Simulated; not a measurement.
**MgO (Periclase): band edges, effective masses and transport**

How do electrons and holes move in MgO (Periclase)? Find the band edges, their curvature and the transport coefficients against doping.

Program: an electronic-structure code. Level of theory: DFT PBEsol, scalar-relativistic, plane waves, PAW. Results are calculated unless marked as measured.

**What experiment says.**

“Electronic structure of alkaline earth and post-transition metal oxides” (2009, arxiv:0908.1581) quotes from earlier work for MgO, rocksalt (bulk crystal): band gap (literature experimental gap) 7.83 eV [Literature value based on experiment; other listed experimental values range from 7.7 to …].

The database entry behind the starting cell differs from later determinations by our own check (about 0.1 % long), so it need not match the best structure at ambient conditions.

**1. Starting point**

The structure is cubic, space group Fm-3m (No. 225). The conventional cell has a = 4.217 Å, b = 4.217 Å, c = 4.217 Å, α = 90.00°, β = 90.00°, γ = 90.00°. Mg has 6 O at 2.11 Å nearest. O has 6 Mg at 2.11 Å nearest. Farther neighbours and most contacts between anions are not listed.

**2. A first look on a coarse mesh**

A coarse mesh with broad smearing shows cheaply whether there is a gap and how far the cell is from rest. The later settings follow from it.

input.yaml

```yaml
crystal:
  lattice:
    - [0.0, 2.1085, 2.1085]
    - [2.1085, 0.0, 2.1085]
    - [2.1085, 2.1085, 0.0]
  atoms:
    - { symbol: Mg, position: [0.0, 0.0, 0.0] }
    - { symbol: O, position: [0.5, 0.5, 0.5] }
kpoints:
  mp_grid: { grid: [8, 8, 8] }
hamiltonian:
  xc: pbesol
scf:
  occupations: { method: gaussian, width: 0.1 }
output:
  forces: true
  stress: true
  eigenvalues: true
```

Launch:

```bash
$ dft run input.yaml --threads 16 --pin off --max-ram 61440MiB --backend cuda --events-out ev --progress --plain --runs-dir out
```

Numbers of over 12 decimals in the logs are rounded to 6 here.

What it wrote:

```text
Engine: dft, aarch64-unknown-linux-gnu
Pseudopotentials: kind: paw
Pseudopotential: Mg, paw, valence charge 10, recommended cutoff 420 eV (normal), Mg.paw
Pseudopotential: O, paw, valence charge 6, recommended cutoff 420 eV (normal), O.paw
Functional definition: PBEsol
  exchange = pbesol_x
  correlation = pbesol_c
device memory: the entry about to start is reckoned to put 0.6 GiB on a device that reports 182.5 GiB free
GPU FFT provider: cuFFT
GPU libraries: cuBLAS 13.8.1, cuFFT 12.4.0, cuSOLVER 12.3.2
GPU matrix products: emulated (plane waves: as basis.precision tells), large ones in fixed point in workspaces of 1.00 GiB
Crystal: 2 atoms, lattice volume = 18.748 Å³
Basis set: ecut = 420 eV, 339 PW (Γ), exchange–correlation on 40×40×40 points (8 copies of the dense FFT grid, shifted against one another)
Bands: 12, of which v1, the nominal top of the filled ones, is band 8 counted from 1 (7 counted from 0)
Symmetry: 48 space group operations
Space group: Fm-3m (ITA 225), of the structure as read, at distance tolerance 2.7e-5 Å
k-points: 29 of 512
Non-local potential: Mg, projectors of the file, l = 0: 3, l = 1: 2, l = 2: 1
Non-local potential: O, projectors of the file, l = 0: 2, l = 1: 2, l = 2: 1
PAW form: soft (Blöchl's): semilocal exchange-correlation on the pseudo side does not see the compensation charge
PAW frozen core: Mg, regenerated for the run's functional, and the local potential with it (the file was generated under x = pbe(κ = 0.804, μ = 0.219515), c = pbe(β = 0.066725))
PAW frozen core: O, regenerated for the run's functional, and the local potential with it (the file was generated under x = pbe(κ = 0.804, μ = 0.219515), c = pbe(β = 0.066725))
PAW one-centre angular grid: Mg, 110 points (default); XC on 64 Gauss nodes
PAW one-centre angular grid: O, 110 points (default); XC on 64 Gauss nodes
Initial density: superposition of atomic densities (neutral atoms: chi_scale 0, normalization atom), corrected by the library's trained network
Initial wavefunctions: pseudopotential atomic-orbital guess
GPU buffer pool allocated for 8000 grid points (all kernels)
GPU transforms: local potential and band sums: pruned to the plane-wave sphere, on 20×20×20
Functional: x = pbesol(κ = 0.804, μ = 0.123457), c = pbesol(β = 0.046)
SCF iter   1: F=—  HF=-2475.880189 eV  |F-HF|=—  |Δ(HF+E_count)|=         —  Δρ=1.45e-2  dr2=3.13e-2  ethr=1.77e-3  ⟨swp⟩=5.0  Hψ=1966  notcnv=0
preconditioner: auto → none  [insulator: Δε(μ)=4.475 eV  Ē_g=18.253 eV  σ=0.100 eV  W_gap=1.00  n_scr=8 (ndim 8)  ℏωp=24.3 eV  f_vac=0.000  D(μ)=0.00/eV (n_scr^D=0)  ε∞_Penn≈2.8]
SCF iter   2: F=—  HF=-2475.872034 eV  |F-HF|=—  |Δ(HF+E_count)|=   8.15e-3  Δρ=4.08e-3  dr2=3.05e-3  ethr=1.95e-4  ⟨swp⟩=1.8  Hψ=611  notcnv=0
SCF iter   3: F=—  HF=-2475.871297 eV  |F-HF|=—  |Δ(HF+E_count)|=   7.37e-4  Δρ=6.59e-4  dr2=4.56e-5  ethr=1.91e-5  ⟨swp⟩=2.0  Hψ=441  notcnv=0
SCF iter   4: F=—  HF=-2475.871287 eV  |F-HF|=—  |Δ(HF+E_count)|=   1.01e-5  Δρ=1.22e-4  dr2=1.00e-6  ethr=2.85e-7  ⟨swp⟩=2.7  Hψ=551  notcnv=0
iter 5 did not close the SCF: its close was put off for the readings that it lacked (scf_convergence_deferred on its scf_iter line)
SCF iter   5: F=-2475.871286 eV  HF=-2475.871286 eV  |F-HF|=1.30e-7  |Δ(HF+E_count)|=   1.09e-6  Δρ=3.84e-5  dr2=9.94e-8  ethr=6.28e-9  ⟨swp⟩=2.1  Hψ=488  notcnv=0
SCF iter   6: F=-2475.871286 eV  HF=-2475.871286 eV  |F-HF|=1.62e-10  |Δ(HF+E_count)|=   6.93e-8  Δρ=3.50e-6  dr2=1.14e-9  ethr=6.21e-10  ⟨swp⟩=2.3  Hψ=1891  notcnv=0
SCF 1 converged in 6 iterations: F = -2475.871286 eV  dr2 = 1.14e-9
  greatest PAW one-centre occupation: 1.000 electrons in one spin orbital (limit 2), on the Mg atom at site 0 (counted from 0), in its partial waves of l = 0
SCF converged after 6 iterations
Free energy (F): -2475.871286 eV
Harris-Foulkes:  -2475.871286 eV  (|F-HF|=1.62e-10)
Internal energy: -2475.871286 eV  (E = F + TS)
E sigma→0 (E₀):  -2475.871286 eV
Fermi energy:    10.271355 eV
--- Per-component energies (eV) ---
  E_band       = -292.845655
  E_kinetic    = 254.883347
  E_local      = -1603.190500  (includes V_loc(G=0)·N_el)
  E_nonlocal   = 143.740734
  E_hartree    = 553.429190
  E_xc         = -103.880276
  E_vxc        = -133.849948  (∫ρ·V_xc dr)
  E_paw        = -433.093569  (= ΣΔE_a)
  E_vpaw       = -61.289582  (= ΣTr[D̂ρ^β])
  E_aug_tail   = 0.002515  (compensation charges beyond the density's cutoff)
  E_ewald      = -1287.856876
  E_core_change = 0.094150  (= ΣΔE_core)
  E_smearing   = -0.000000  (= −TS)
  E_closure    = 0.000000  (closes the sum)
  Σ components = -2475.871286   (vs F -2475.871286, Δ=0.00e0)
--- Forces (eV/Å), atoms counted from 1 ---
  atom   1  Mg     0.00000000    -0.00000000     0.00000000
  atom   2  O      0.00000000     0.00000000     0.00000000
  max |Σ_I F_I| component: 9.05e-26 eV/Å
--- Stress (GPa, compression-positive) ---
       -0.326375       0.000000      -0.000000
        0.000000      -0.326375      -0.000000
        0.000000       0.000000      -0.326375
  P = ⅓ Tr σ = -0.3264 GPa (-3.264 kbar)
--- Band table (eV; the first three rows and the last of 29) ---
  k-point 0: bands = [... 4 lower, -9.2064, 7.9701, 7.9701, 7.9701, 12.5702, 23.6251, 23.6251, 23.6251]
  k-point 1: bands = [... 4 lower, -9.0358, 7.0020, 7.8664, 7.8664, 13.4911, 21.9147, 23.9798, 23.9798]
  k-point 2: bands = [... 4 lower, -8.5929, 5.2857, 7.6287, 7.6287, 14.9280, 20.3712, 24.4681, 24.4681]
  k-point 28: bands = [... 4 lower, -7.5783, 4.9992, 4.9992, 6.1860, 19.4541, 19.4541, 20.0034, 23.3253]
```

Wall time 1.5 s (1 × NVIDIA GB200 with 16 threads of Arm Neoverse V2, shared host); peak memory 1 GiB.

The column dr2 measures how far the density is from self-consistency, as an energy; F and HF (Harris–Foulkes) agree once it is small.

Numbers from this step:

| Item | Value |
| --- | --- |
| free energy | -2475.8713 eV |
| pressure | -0.3264 GPa |
| energy per atom | -1237.9356 eV |
| volume per atom | 9.374 Å³ |
| VBM k | 0, 0, 0 |
| CBM k | 0, 0, 0 |
| gap on the ground-state mesh | 4.600 eV |
| direct gap on the ground-state mesh | 4.600 eV |

The cell starts near rest (-0.3 GPa), and the mesh shows a gap of 4.60 eV.

**3. Relaxation**

Gaps and masses hang on the geometry, which is therefore relaxed at this level first.

input.yaml, the sections that differ from step 2:

```yaml
kpoints:
  mp_grid: { grid: [10, 10, 10] }
scf:
  occupations: { method: gaussian, width: 0.02 }
relax:
  adjacent_minimum: "off"
  f_tol: 0.005
  max_steps: 80
  cell: { stress_tol: 0.05 }
# crystal, hamiltonian, output: as in step 2
```

What it wrote:

```text
[...]
Crystal: 2 atoms, lattice volume = 18.748 Å³
Basis set: ecut = 420 eV, 339 PW (Γ), exchange–correlation on 40×40×40 points (8 copies of the dense FFT grid, shifted against one another)
Bands: 12, of which v1, the nominal top of the filled ones, is band 8 counted from 1 (7 counted from 0)
Symmetry: 48 space group operations
[...]
k-points: 47 of 1000
[...]
SCF iter   1: F=—  HF=-2475.880236 eV  |F-HF|=—  |Δ(HF+E_count)|=         —  Δρ=1.45e-2  dr2=3.13e-2  ethr=1.77e-3  ⟨swp⟩=5.9  Hψ=3304  notcnv=0
[...]
SCF iter   2: F=—  HF=-2475.872128 eV  |F-HF|=—  |Δ(HF+E_count)|=   8.11e-3  Δρ=4.08e-3  dr2=3.05e-3  ethr=1.95e-4  ⟨swp⟩=2.1  Hψ=1118  notcnv=0
[...]
SCF iter   6: F=-2475.871378 eV  HF=-2475.871378 eV  |F-HF|=2.66e-10  |Δ(HF+E_count)|=   6.63e-8  Δρ=3.73e-6  dr2=1.31e-9  ethr=6.25e-10  ⟨swp⟩=5.0  Hψ=2984  notcnv=0
SCF 1 converged in 6 iterations: F = -2475.871378 eV  dr2 = 1.31e-9
[...]
relax step   1: F+E_penalty+E_count = -2475.87137807 eV  Δ(F+E_penalty+E_count) = +0.000e0 eV  max|allowed force component| = 2.639e-26 eV/Å  Δτ_max = 0.0000 Å  P = -0.321 GPa  Ω = 18.748 Å³  (6 SCF iters, dr2 threshold 1.00e-7 eV, accepted)
[...]
Crystal: 2 atoms, lattice volume = 18.732 Å³
[...]
iter 1 solved again at ethr=6.97e-9 eV; its pass at ethr=3.10e-3 eV (dr2=1.12e-6 eV) is discarded
[...]
SCF iter   6: F=-2475.871469 eV  HF=-2475.871469 eV  |F-HF|=4.55e-13  |Δ(HF+E_count)|=  4.55e-13  Δρ=8.79e-9  dr2=5.62e-15  ethr=1.00e-12  ⟨swp⟩=1.0  Hψ=1316  notcnv=0
SCF 2 converged in 6 iterations: F = -2475.871469 eV  dr2 = 5.62e-15
relax step   2: F+E_penalty+E_count = -2475.87146915 eV  Δ(F+E_penalty+E_count) = -9.108e-5 eV  max|allowed force component| = 8.919e-28 eV/Å  Δτ_max = 0.0000 Å  P = -0.180 GPa  Ω = 18.732 Å³  energy of the carried Pulay correction = +6.598e-5 eV  (6 SCF iters, dr2 threshold 2.00e-7 eV, accepted)
[...]
Crystal: 2 atoms, lattice volume = 18.711 Å³
[...]
SCF iter   6: F=-2475.871565 eV  HF=-2475.871565 eV  |F-HF|=9.09e-13  |Δ(HF+E_count)|=  4.55e-13  Δρ=8.08e-9  dr2=5.20e-15  ethr=1.00e-12  ⟨swp⟩=1.0  Hψ=1318  notcnv=0
SCF 3 converged in 6 iterations: F = -2475.871565 eV  dr2 = 5.20e-15
relax step   3: F+E_penalty+E_count = -2475.87156502 eV  Δ(F+E_penalty+E_count) = -9.587e-5 eV  max|allowed force component| = 3.871e-28 eV/Å  Δτ_max = 0.0000 Å  P = +0.000 GPa  Ω = 18.711 Å³  energy of the carried Pulay correction = +1.503e-4 eV  (6 SCF iters, dr2 threshold 8.12e-8 eV, accepted)
[...]
SCF iter   8: F=-2475.871400 eV  HF=-2475.871400 eV  |F-HF|=0.00e0  |Δ(HF+E_count)|=  4.55e-13  Δρ=7.76e-11  dr2=4.02e-19  ethr=1.00e-12  ⟨swp⟩=1.9  Hψ=1474  notcnv=0
SCF 4 converged in 8 iterations: F = -2475.871400 eV  dr2 = 4.02e-19
relax step   4: F+E_penalty+E_count = -2475.87139960 eV  Δ(F+E_penalty+E_count) = +1.654e-4 eV  max|allowed force component| = 2.630e-29 eV/Å  Δτ_max = 0.0000 Å  P = -0.016 GPa  Ω = 18.711 Å³  stress off target by 1.62e-2 GPa  SCF on the basis re-selected at this cell (its energy is not comparable with the rows above)  (8 SCF iters)
basis re-selected at this cell: Δ(F+E_penalty+E_count) = +1.654e-4 eV, ΔP = -0.016 GPa vs the last step (what re-selecting the basis moved, of the pressure what is left beyond the Pulay correction that the steps carried, after the strain that the cell walked since its last selection, with what the two solves' SCF thresholds leave and, on support functions, any second-order correction that the steps lacked; it is no m [...]
SCF converged after 8 iterations
Free energy (F): -2475.871400 eV
[...]
Internal energy: -2475.871400 eV  (E = F + TS)
E sigma→0 (E₀):  -2475.871400 eV
Fermi energy:    10.303679 eV
[...]
--- Stress (GPa, compression-positive) ---
       -0.016248      -0.000000      -0.000000
       -0.000000      -0.016248      -0.000000
       -0.000000      -0.000000      -0.016248
  P = ⅓ Tr σ = -0.0162 GPa (-0.162 kbar)
--- Band table (eV; the first three rows and the last of 47) ---
  k-point 0: bands = [... 4 lower, -9.1923, 7.9942, 7.9942, 7.9942, 12.6131, 23.6601, 23.6601, 23.6601]
  k-point 1: bands = [... 4 lower, -9.0814, 7.3319, 7.9262, 7.9262, 13.2474, 22.3825, 23.8982, 23.8982]
  k-point 2: bands = [... 4 lower, -8.7767, 5.9978, 7.7541, 7.7541, 14.4410, 20.8648, 24.3786, 24.3786]
  k-point 46: bands = [... 4 lower, -7.5644, 4.6328, 5.4450, 6.2461, 18.8458, 19.7253, 20.0335, 23.7838]
--- Relaxed structure (3 steps of the walk, 3 accepted, 1 SCFs on fresh bases) ---
  F+E_penalty+E_count = -2475.87139960 eV   max|allowed force component| = 2.630e-29 eV/Å   (the final SCF, on the basis selected at the relaxed cell)
  cell:  # Å, volume = 18.7113 Å³
    - [0, 2.107129, 2.107129]
    - [2.107129, 0, 2.107129]
    - [2.107129, 2.107129, 0]
  atoms:
    - { symbol: Mg, position: [0, 0, 0] }
    - { symbol: O, position: [0.500000, 0.500000, 0.500000] }
```

Elapsed: 2.4 s, on 1 × NVIDIA GB200 with 16 threads; peak memory 1.1 GiB.

Little changed from the start: no atom moved by 0.005 Å and no cell edge by 0.1 %.

This step gave:

```yaml
free_energy: -2475.8714 eV
pressure: -0.01625 GPa
energy_per_atom: -1237.9357 eV
volume_per_atom: 9.356 Å³
gap_on_the_ground_state_mesh: 4.619 eV
direct_gap_on_the_ground_state_mesh: 4.619 eV
```

**4. Tighter thresholds**

The runs that follow take small differences, which need a base closer to rest than an ordinary relaxation gives.

input.yaml, the sections that differ from step 3:

```yaml
crystal:
  lattice:
    - [0.0, 2.1071293803, 2.1071293803]
    - [2.1071293803, 0.0, 2.1071293803]
    - [2.1071293803, 2.1071293803, 0.0]
  atoms:
    - { symbol: Mg, position: [0.0, 0.0, 0.0] }
    - { symbol: O, position: [0.5, 0.5, 0.5] }
scf:
  occupations: { method: fixed }
relax:
  adjacent_minimum: "off"
  f_tol: 0.001
  max_steps: 60
  cell: { stress_tol: 0.01 }
# kpoints, hamiltonian, output: as in step 3
```

What it wrote:

```text
[...]
GPU FFT provider: cuFFT
GPU libraries: cuBLAS 13.8.1, cuFFT 12.4.0, cuSOLVER 12.3.2
[...]
Crystal: 2 atoms, lattice volume = 18.711 Å³
Basis set: ecut = 420 eV, 339 PW (Γ), exchange–correlation on 40×40×40 points (8 copies of the dense FFT grid, shifted against one another)
[...]
k-point 46: bands = [... 4 lower, -7.5640, 4.6332, 5.4455, 6.2466, 18.8465, 19.7264, 20.0344, 23.7850]
--- Relaxed structure (2 steps of the walk, 2 accepted, 1 SCFs on fresh bases) ---
[...]
cell:  # Å, volume = 18.7105 Å³
    - [0, 2.107099, 2.107099]
    - [2.107099, 0, 2.107099]
    - [2.107099, 2.107099, 0]
  atoms:
    - { symbol: Mg, position: [0, 0, 0] }
    - { symbol: O, position: [0.5, 0.5, 0.5] }
[key lines of the parts left out:]
SCF converged after 6 iterations
Free energy (F): -2475.871403 eV
Fermi energy:    7.994726 eV
P = ⅓ Tr σ = -0.0094 GPa (-0.094 kbar)
```

It took 1.9 s on 1 × NVIDIA GB200 with 16 threads; peak memory 0.98 GiB; 3.2 s of CPU time.

Little changed from the start: no atom moved by 0.005 Å and no cell edge by 0.1 %.

Numbers from this step:

| Item | Value |
| --- | --- |
| pressure | -0.009412 GPa |
| volume per atom | 9.355 Å³ |

**5. Band mesh and path**

Transport needs the bands over the whole zone. They are solved at fixed density on 20×20×20 points, with empty bands.

input.yaml

```yaml
crystal:
  lattice:
    - [0.0, 2.1070990696, 2.1070990696]
    - [2.1070990696, 0.0, 2.1070990696]
    - [2.1070990696, 2.1070990696, 0.0]
  atoms:
    - { symbol: Mg, position: [0.0, 0.0, 0.0] }
    - { symbol: O, position: [0.5, 0.5, 0.5] }
kpoints:
  mp_grid: { grid: [10, 10, 10] }
  band_path:
    path:
      - [[0.0, 0.0, 0.0], [0.5, 0.0, 0.5], [0.5, 0.25, 0.75], [0.375, 0.375, 0.75], [0.0, 0.0, 0.0], [0.5, 0.5, 0.5], [0.625, 0.25, 0.625], [0.5, 0.25, 0.75], [0.5, 0.5, 0.5], [0.375, 0.375, 0.75]]
      - [[0.625, 0.25, 0.625], [0.5, 0.0, 0.5]]
    npoints: 8
hamiltonian:
  xc: pbesol
scf:
  occupations: { method: gaussian, width: 0.01 }
  n_extra_bands: 8
output:
  eigenvalues: true
  boltztrap: { nscf_kmesh: [20, 20, 20] }
checkpoint:
  read: start.run
  write: ck
  compress: false
  write_wavefunctions: false
  write_every: 100000
```

What it wrote:

```text
Warning: checkpoint.read: basis.xc_grid differs: saved 2, current 1 (points along each axis for each point of the dense box; where the key is left out runs that use forces, runs that use the stress, dielectric runs by a finite field, finite-displacement phonons, runs of phonons.displacement_patterns under a GGA or a meta-GGA, phonons by method: dfpt, dielectric runs by the response, runs on support functions, runs on [...]
[...]
GPU FFT provider: cuFFT
GPU libraries: cuBLAS 13.8.1, cuFFT 12.4.0, cuSOLVER 12.3.2
[...]
Crystal: 2 atoms, lattice volume = 18.710 Å³
Basis set: ecut = 420 eV, 339 PW (Γ)
Bands: 16, of which v1, the nominal top of the filled ones, is band 8 counted from 1 (7 counted from 0)
Symmetry: 48 space group operations
[...]
k-points: 47 of 1000
[...]
GPU buffer pool allocated for 8000 grid points (all kernels)
[...]
SCF iter   1: F=—  HF=-2475.871428 eV  |F-HF|=—  |Δ(HF+E_count)|=         —  Δρ=2.47e-6  dr2=3.21e-10  ethr=3.71e-8  ⟨swp⟩=3.1  Hψ=6158  notcnv=0
eigensolver tolerance schedule: the retry pair's looser diagonalisation over-reported the residual by 18459.13 of it (diagonalisation noise at 0.28 of the residual, at the tolerance the schedule requests for it); recorded, not acted on — ethr = c·dr2/N_el stays at c = 1.0e-1
[...]
SCF iter   6: F=-2475.871428 eV  HF=-2475.871428 eV  |F-HF|=0.00e0  |Δ(HF+E_count)|=    0.00e0  Δρ=6.02e-10  dr2=4.96e-17  ethr=1.00e-12  ⟨swp⟩=1.0  Hψ=1692  notcnv=0
SCF 1 converged in 6 iterations: F = -2475.871428 eV  dr2 = 4.96e-17
[...]
NSCF: frozen V_eff on 82 k-points, pencils in batches of 32, up to order 72
[...]
SCF converged after 6 iterations
Free energy (F): -2475.871428 eV
[...]
Internal energy: -2475.871428 eV  (E = F + TS)
E sigma→0 (E₀):  -2475.871428 eV
Fermi energy:    10.304418 eV
[...]
--- Band table (eV; the first three rows and the last of 47) ---
  k-point 0: bands = [... 4 lower, -9.1920, 7.9947, 7.9947, 7.9947, 12.6141, 23.6610, 23.6610, 23.6610, ... 4 higher]
  k-point 1: bands = [... 4 lower, -9.0811, 7.3324, 7.9268, 7.9268, 13.2484, 22.3834, 23.8991, 23.8991, ... 4 higher]
  k-point 2: bands = [... 4 lower, -8.7764, 5.9982, 7.7546, 7.7546, 14.4420, 20.8657, 24.3796, 24.3796, ... 4 higher]
  k-point 46: bands = [... 4 lower, -7.5640, 4.6332, 5.4454, 6.2466, 18.8466, 19.7264, 20.0344, 23.7850, ... 4 higher]
```

Run time: 1.6 s. Hardware: 1 × NVIDIA GB200 with 16 threads; peak memory 1 GiB; 2.6 s of CPU time.

The electronic bands at the labelled points (eV, zero at the Fermi level of the run; v1 is the highest filled band, c1 the lowest empty one):

```csv
point,v3,v2,v1,c1
Γ,-2.31,-2.31,-2.31,2.31
halfway,-4.97,-3.05,-3.05,5.66
X,-6.42,-3.67,-3.67,6.64
halfway,-6.12,-4.22,-3.89,7.53
W,-5.29,-5.29,-4.10,9.19
halfway,-5.69,-5.03,-3.78,8.21
K,-5.83,-5.04,-3.46,7.63
halfway,-5.28,-3.50,-2.71,5.75
Γ,-2.31,-2.31,-2.31,2.31
halfway,-5.00,-2.65,-2.65,4.67
L,-6.97,-2.97,-2.97,5.43
halfway,-6.50,-4.06,-3.16,6.81
U,-5.83,-5.04,-3.46,7.63
halfway,-5.69,-5.03,-3.78,8.21
W,-5.29,-5.29,-4.10,9.19
halfway,-6.35,-4.26,-3.30,7.22
L,-6.97,-2.97,-2.97,5.43
halfway,-6.50,-4.06,-3.16,6.81
K,-5.83,-5.04,-3.46,7.63
jump to U,-5.83,-5.04,-3.46,7.63
halfway,-6.27,-4.12,-3.61,7.04
X,-6.42,-3.67,-3.67,6.64
```

The electronic bands as a text plot (rows in eV, shown from -7.0 to 8.3 only):

```
    8.0 |           +  ++ +                   + +   +        +
    7.4 |      +   +     + +                 + +     +      + +
    6.7 |     + +++         +               +         +    +   ++
    6.1 |                                  +              +
    5.4 |    +               +          +++            +++
    4.8 |   +                 ++      ++
    4.2 |                            +
    3.5 |  +                    +   +
    2.9 | +                      + +
    2.3 |+                        +
    1.6 |
    1.0 |
    0.3 |
   -0.3 |
   -0.9 |
   -1.6 |
   -2.2 |**                     *****
   -2.8 | ****             ******* * *******          *****
   -3.5 |  *  *****    ****  *  *   *      ******   **    *******
   -4.1 |   *      ****     *        *      *    *** **    *   *
   -4.7 |    *      ** *** *  **      *      * **   *       * *
   -5.4 |     *      ***  *  *                *  ***         *
   -6.0 |      **  **   ** **          *     ****   *       ****
   -6.7 |        **                     *****        *******    *
         Γ       X    W  K        Γ      L     U  W     L   K|U X
```

The path shows a direct gap of 4.62 eV (valence top at Γ, conduction bottom at Γ).

[end of part 1 of 2]

[Launcher and loader lines and one remark on files are left out of these logs.]

[Logs are printed without paths, hosts, clocks, repeated set-up lines and the standing remarks that a program may print on its own settings, such as how far it seeks lower states.]

[Hosts, paths, dates, database ids (printed as entryN), source tags and the programs' standing remarks are cut or masked in the printed files.]
